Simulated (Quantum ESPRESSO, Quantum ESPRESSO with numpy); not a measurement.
## RbCl: electron mobility, acoustic against temperature, fitted and tested on a withheld row

System: RbCl, 1 Rb and 1 Cl in the cell, space group Pm-3m. Cell as run: a = 3.785, b = 3.785, c = 3.785 Å, angles 90.0, 90.0, 90.0°, 2 atoms. From the study “What limits the mobility in RbCl”.

Method: DFT LDA, scalar-relativistic, plane waves, PseudoDojo stringent norm-conserving pseudopotentials (Quantum ESPRESSO 7.5). Settings shared by all rows: cutoff 56 Ry, fixed occupations. The relaxation-time mobilities include in-scattering, computed again from the inputs after a first pass without it. The continuum model cannot tell whether a carrier traps itself on a few atoms, as holes do in many halides and oxides. Two models stand side by side: the polaron model dresses the carrier and counts polar modes alone, while the relaxation-time model keeps the bare mass and adds acoustic and impurity scattering, so their mobilities need not agree. Hellwarth's formula also reads low where kT is well under the phonon energy, by about 3kT/2ħω. These are closed-form models on parabolic, isotropic bands, good for trends.

Models at n = N_ionised = 1e16 cm^-3; no intervalley or optical deformation scattering.

Results; the value marked ? is withheld:

| temperature (K) | electron mobility, acoustic (cm²/Vs) |
| --- | --- |
| 100 | 15300 |
| 150 | 8320 |
| 200 | ? |
| 300 | 2940 |
| 400 | 1910 |
| 500 | 1370 |
| 700 | 826 |

Q: What electron mobility, acoustic should the row at temperature = 200 K hold? Fit a suitable law to the other rows.

**Law.** Phonon-limited mobilities often follow a power of the temperature over a limited range, a straight line of ln μ against ln T. Only rows from 200 K up are used. In symbols, ln μ = c0 + c1 ln T, with electron mobility, acoustic in cm²/Vs.

**Fit.** Least squares on 4 rows: the means are 6.11525 for ln T and 7.37007 for ln μ; the sums about the means are Sxx = 0.384441 and Sxy = -0.575845. So c1 = Sxy/Sxx = -1.4979 and c0 = 7.37007 − c1 × 6.11525 = 16.53.

| temperature (K) | ln T | ln μ | computed | fit | computed − fit |
| --- | --- | --- | --- | --- | --- |
| 300 | 5.7038 | 7.9862 | 2940 | 2940.3 | -0.3 |
| 400 | 5.9915 | 7.5549 | 1910 | 1910.9 | -0.9 |
| 500 | 6.2146 | 7.2226 | 1370 | 1368.1 | 1.9 |
| 700 | 6.5511 | 6.7166 | 826 | 826.4 | -0.4 |

The exponent is c1 = -1.5, so μ goes as T^-1.5 over this range. This recovers the T^(−3/2) law that the deformation-potential formula has built in.

**Prediction.** At temperature = 200 K, ln T = 5.2983, the fit gives ln μ = 8.5937, so the law predicts 5397.4 cm²/Vs. The computed value is 5410 cm²/Vs, 12.6 above the prediction (0.2 % of it). The row lies beyond the fitted rows, so this is an extrapolation.

Wall times in the study that this comes from, which may hold more runs than are used here (LDA, RbCl, 2 atoms, cutoff 56 Ry), on shared hosts:

| program | run | k-mesh | dense mesh | hardware | runs | wall time |
| --- | --- | --- | --- | --- | --- | --- |
| Quantum ESPRESSO's pw.x | SCF | 4×4×4 | – | 4 MPI ranks of Arm Neoverse V2 | 7 | 1.7 to 2.5 s each |
| Quantum ESPRESSO's pw.x | cell relaxation | 6×6×6 | – | 4 MPI ranks of Arm Neoverse V2 | 1 | 14 s |
| Quantum ESPRESSO's pw.x | SCF | 6×6×6 | – | 4 MPI ranks of Arm Neoverse V2 | 1 | 2.6 s |
| Quantum ESPRESSO's pw.x | states at fixed density | 18×18×18 | 18×18×18 | 4 MPI ranks of Arm Neoverse V2 | 1 | 20 s |
| Quantum ESPRESSO's pw.x | bands at fixed density | – | – | 4 MPI ranks of Arm Neoverse V2 | 8 | 0.97 to 16 s each |
| Quantum ESPRESSO's ph.x | phonons by linear response | 6×6×6 | – | 4 MPI ranks of Arm Neoverse V2 | 1 | 28 s |
| Quantum ESPRESSO's dynmat.x | zone-centre modes, IR and Raman | 6×6×6 | – | 1 thread of Arm Neoverse V2 | 2 | 0.47 s each |

Each time is that of one step. Some steps read the files of earlier runs, which need not all be listed here.

[Hosts, paths, dates, database ids (printed as entryN), source tags and the programs' standing remarks are cut or masked in the printed files.]
